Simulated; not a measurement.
# Cost against accuracy in the optics of ZnS (Wurtzite-2H)

Aim: to see which settings the spectrum of ZnS (Wurtzite-2H) depends on, and what each costs. The cell comes from an older database entry, whose edges can differ from later determinations, mostly by under a per cent.

Main program and level: unnamed code; DFT, PBE, plane-wave PAW, default files, scalar-relativistic, independent-particle optical response without local fields.

Most raw output is cut from this account.

The database entry behind the starting cell differs from later determinations by our own check (about 0.4 % short), so it need not match the best structure at ambient conditions.

## (1) The structure

It takes space group P6_3mc (No. 186, hexagonal). Conventional cell: a = 3.811 Å, b = 3.811 Å, c = 6.234 Å, α = 90.00°, β = 90.00°, γ = 120.00°. Nearest to Zn lie 4 S at 2.31 to 2.40 Å. Nearest to S lie 4 Zn at 2.31 to 2.40 Å. Farther neighbours and most contacts between anions are not listed.

## (2) Spectrum

The spectrum is a sum over vertical transitions between filled and empty bands at the fixed density, so many empty bands are needed.

Contents of input.yaml:

```yaml
crystal:
  lattice:
    - [3.811, 0.0, 0.0]
    - [-1.9055, 3.3004228138, 0.0]
    - [0.0, 0.0, 6.234]
  atoms:
    - { symbol: Zn, position: [0.6666666667, 0.3333333333, 0.5] }
    - { symbol: Zn, position: [0.3333333333, 0.6666666667, 0.0] }
    - { symbol: S, position: [0.6666666667, 0.3333333333, 0.885] }
    - { symbol: S, position: [0.3333333333, 0.6666666667, 0.385] }
kpoints:
  mp_grid: { grid: [7, 7, 4] }
scf:
  occupations: { method: fixed }
hamiltonian:
  xc: pbe
  pseudopotentials: { kind: paw }
output:
  optics:
    e_range: [0, 22]
    de: 0.05
    sigma: 0.2
    nscf_kmesh: { grid: [12, 12, 5] }
    bands: { spectra_wanted_up_to: 22 }
```

Started as:

```console
dft run input.yaml --threads 4 --pin off --max-ram 8192MiB --backend cpu --events-out ev --progress --plain --runs-dir out
```

The job ended after 16 s (4 threads of AMD EPYC 9R45, shared host; peak memory 1 GiB; 62 s of CPU time).

This step gave:

```
electronic dielectric constant ε∞, mean over x, y and z (by symmetry where fewer were run)                                                          : 6.249
absorption onset, first axis (α over 10⁴ cm⁻¹, or the direct gap if that lies higher)                                                               : 2.278 eV
main peak of Im epsilon, first axis                                                                                                                 : 6.927 eV
centre of weight of the strongest loss peak in the window                                                                                           : 18.06 eV
photocurrent from vertical transitions in a film 500 nm thick on a perfect mirror (two passes), AM1.5G, no front reflection, all carriers collected : 8.907 mA/cm²
least direct gap on the mesh                                                                                                                        : 2.247 eV
bands summed                                                                                                                                        : 61
spectra valid up to                                                                                                                                 : 32.27 eV
program's estimate of the k-sum error in Im epsilon                                                                                                 : 0.09 %
electrons in the f-sum                                                                                                                              : 18.01
```

Table of Im ε by photon energy; read off at these points:

```csv
photon energy (eV),E ∥ x or y,E ∥ z
1.50,0,0
2.00,0.00963,0.0133
2.50,0.596,0.712
3.00,0.980,1.18
3.50,1.27,1.53
4.00,3.23,2.06
4.50,4.60,5.42
5.00,7.86,11.1
5.30,10.9,11.7
5.50,11.1,11.5
5.85,11.4,8.80
6.00,10.5,6.94
6.50,9.26,9.64
6.80,11.3,12.4
7.00,11.6,11.1
7.50,7.97,6.61
8.00,6.21,6.07
8.50,6.00,5.56
9.00,3.76,3.64
9.50,3.26,3.01
10.00,3.32,3.43
10.50,2.91,3.00
11.00,1.93,1.96
11.50,1.55,1.58
12.00,1.45,1.47
12.50,1.14,1.09
13.00,1.07,1.05
13.50,0.917,0.971
14.00,0.750,0.892
14.50,0.744,0.745
15.00,0.644,0.742
15.50,0.532,0.606
16.00,0.462,0.467
16.50,0.456,0.435
17.00,0.453,0.446
17.50,0.412,0.373
18.00,0.394,0.346
18.50,0.386,0.364
19.00,0.410,0.441
19.50,0.416,0.456
20.00,0.310,0.351
20.50,0.279,0.286
21.00,0.256,0.274
21.50,0.250,0.254
22.00,0.258,0.252
```

## (3) Sum at the mesh points, 10×10×5

Without k·p interpolation the sum runs over the mesh points alone, as most programs do it; it is cheaper and noisier.

input.yaml, as its differences from that of step 2:

```diff
@@ -22,3 +22,4 @@
     sigma: 0.2
-    nscf_kmesh: { grid: [12, 12, 5] }
+    nscf_kmesh: { grid: [10, 10, 5] }
+    kdotp_interpolation: "off"
     bands: { spectra_wanted_up_to: 22 }
```

Wall time 3.2 s (4 threads); peak memory 0.52 GiB; 11 s of CPU time.

Numbers from this step:

- electronic dielectric constant ε∞, mean over x, y and z (by symmetry where fewer were run): 6.266
- centre of weight of the strongest loss peak in the window: 18.05 eV
- bands summed: 60
- spectra valid up to: 32.11 eV
- electrons in the f-sum: 17.89

The sum runs over mesh points 0.20 Å⁻¹ apart with no interpolation, so peaks are partly noise of the mesh and static values carry its error.

The Im ε, E ∥ x or y has structure finer than the step of the table below, so its rows give means over 1 eV, whole bins alone (the curve runs from 0 to 22 eV). Peaks (eV: height): base run 5.8: 11.4, 7.0: 11.8; sum at the mesh points, 10×10×5 5.5: 12.8, 6.6: 12.4, 8.6: 6.92.

The runs together, line E ∥ x or y. Im ε, E ∥ x or y against photon energy; means over each step:

```csv
photon energy (eV),base run,"sum at the mesh points, 10×10×5"
1,0,0
2,0.119,0.205
3,0.965,0.865
4,2.92,2.92
5,8.14,8.17
6,9.97,9.77
7,10.2,10.4
8,6.45,6.29
9,4.16,4.42
10,3.22,3.14
11,2.03,1.98
12,1.41,1.50
13,1.05,1.00
14,0.775,0.804
15,0.643,0.631
16,0.473,0.472
17,0.449,0.462
18,0.394,0.390
19,0.409,0.399
20,0.324,0.345
21,0.261,0.240
```

ε∞ goes from 6.25 to 6.27, the least direct gap stays at 2.25 eV and the centre of weight of the strongest loss peak stays at 18.1 eV, in 20 % of the base run's time.

## (4) Norm-conserving files

Norm-conserving potentials need a higher cutoff and treat the core region otherwise than PAW, so they check the potentials.

This step: DFT, PBE, plane waves, norm-conserving files, scalar-relativistic, independent-particle optical response without local fields.

input.yaml, as its differences from that of step 3:

```diff
@@ -16,3 +16,3 @@
   xc: pbe
-  pseudopotentials: { kind: paw }
+  pseudopotentials: { kind: nc }
 output:
@@ -22,4 +22,3 @@
     sigma: 0.2
-    nscf_kmesh: { grid: [10, 10, 5] }
-    kdotp_interpolation: "off"
+    nscf_kmesh: { grid: [12, 12, 5] }
     bands: { spectra_wanted_up_to: 22 }
```

The job ended after 43 s (4 threads; peak memory 2.1 GiB).

Numbers from this step:

```
electronic dielectric constant ε∞, mean over x, y and z (by symmetry where fewer were run)                                                          : 6.269
absorption onset, first axis (α over 10⁴ cm⁻¹, or the direct gap if that lies higher)                                                               : 2.283 eV
main peak of Im epsilon, first axis                                                                                                                 : 6.933 eV
centre of weight of the strongest loss peak in the window                                                                                           : 18.01 eV
photocurrent from vertical transitions in a film 500 nm thick on a perfect mirror (two passes), AM1.5G, no front reflection, all carriers collected : 8.857 mA/cm²
least direct gap on the mesh                                                                                                                        : 2.249 eV
bands summed                                                                                                                                        : 71
spectra valid up to                                                                                                                                 : 33.41 eV
program's estimate of the k-sum error in Im epsilon                                                                                                 : 0.1 %
electrons in the f-sum                                                                                                                              : 19.38
```

The runs together, line E ∥ x or y. The Im ε, E ∥ x or y by photon energy; read off at these points:

```csv
photon energy (eV),base run,norm-conserving files
1.50,0,0
2.00,0.00963,0.00890
2.50,0.596,0.588
3.00,0.980,0.973
3.50,1.27,1.26
4.00,3.23,3.19
4.50,4.60,4.57
5.00,7.86,7.80
5.50,11.1,11.1
5.85,11.4,11.4
6.00,10.5,10.5
6.50,9.26,9.21
7.00,11.6,11.7
7.50,7.97,8.02
8.00,6.21,6.25
8.50,6.00,6.05
9.00,3.76,3.80
9.50,3.26,3.28
10.00,3.32,3.34
10.50,2.91,2.94
11.00,1.93,1.95
11.50,1.55,1.57
12.00,1.45,1.46
12.50,1.14,1.16
13.00,1.07,1.09
13.50,0.917,0.935
14.00,0.750,0.762
14.50,0.744,0.758
15.00,0.644,0.659
15.50,0.532,0.547
16.00,0.462,0.474
16.50,0.456,0.469
17.00,0.453,0.467
17.50,0.412,0.426
18.00,0.394,0.406
18.50,0.386,0.399
19.00,0.410,0.421
19.50,0.416,0.430
20.00,0.310,0.321
20.50,0.279,0.289
21.00,0.256,0.266
21.50,0.250,0.261
22.00,0.258,0.269
```

ε∞ goes from 6.25 to 6.27, the least direct gap stays at 2.25 eV, the onset stays at 2.28 eV and the main peak stays at 6.93 eV, at 2.7 times the base run's time.

## (5) Cost and result

Times are for 4 threads of AMD EPYC 9R45, shared host. Results by setting:

```csv
no.,run,"electronic dielectric constant ε∞, mean over x, y and z (by symmetry where fewer were run)",centre of weight of the strongest loss peak in the window (eV),least direct gap on the mesh (eV),time,memory (GiB)
1,spectrum,6.249,18.06,2.247,16 s,1.0
2,"sum at the mesh points, 10×10×5 (k not converged)",6.266,18.05,2.247,3.2 s,0.52
3,norm-conserving files,6.269,18.01,2.249,43 s,2.1
```

## (6) Results

```yaml
electronic_dielectric_constant_eps_infinity_mean_over_x_y_and_z_by_symmetry_where_fewer_were_run_independent_particles: 6.25
absorption_onset_first_axis_alpha_over_1e4_cm_minus1_or_the_direct_gap_if_that_lies_higher: 2.28 eV
main_peak_of_im_epsilon_first_axis: 6.93 eV
centre_of_weight_of_the_strongest_loss_peak_in_the_window_first_axis: 18.1 eV
photocurrent_from_vertical_transitions_in_a_film_500_nm_thick_on_a_perfect_mirror_two_passes_am1p5g_no_front_reflection_all_carriers_collected: 8.91 mA/cm²
```

In words: ε∞ changes by under 1 % in “norm-conserving files” and “sum at the mesh points, 10×10×5”. The absorption coefficient passes 10⁴ cm⁻¹ at 2.28 eV, inside the visible range. Excitons and phonon-assisted transitions are missing, and so are local fields; PBE gaps are as a rule too small, which pulls the onset down and ε∞ up. In the base run ε includes the program's bounded estimate of what the bands above those summed add.

[Logs are printed without paths, hosts, clocks, repeated set-up lines and the standing remarks that a program may print on its own settings, such as how far it seeks lower states.]

[Hosts, paths, dates, database ids (printed as entryN), source tags and the programs' standing remarks are cut or masked in the printed files.]
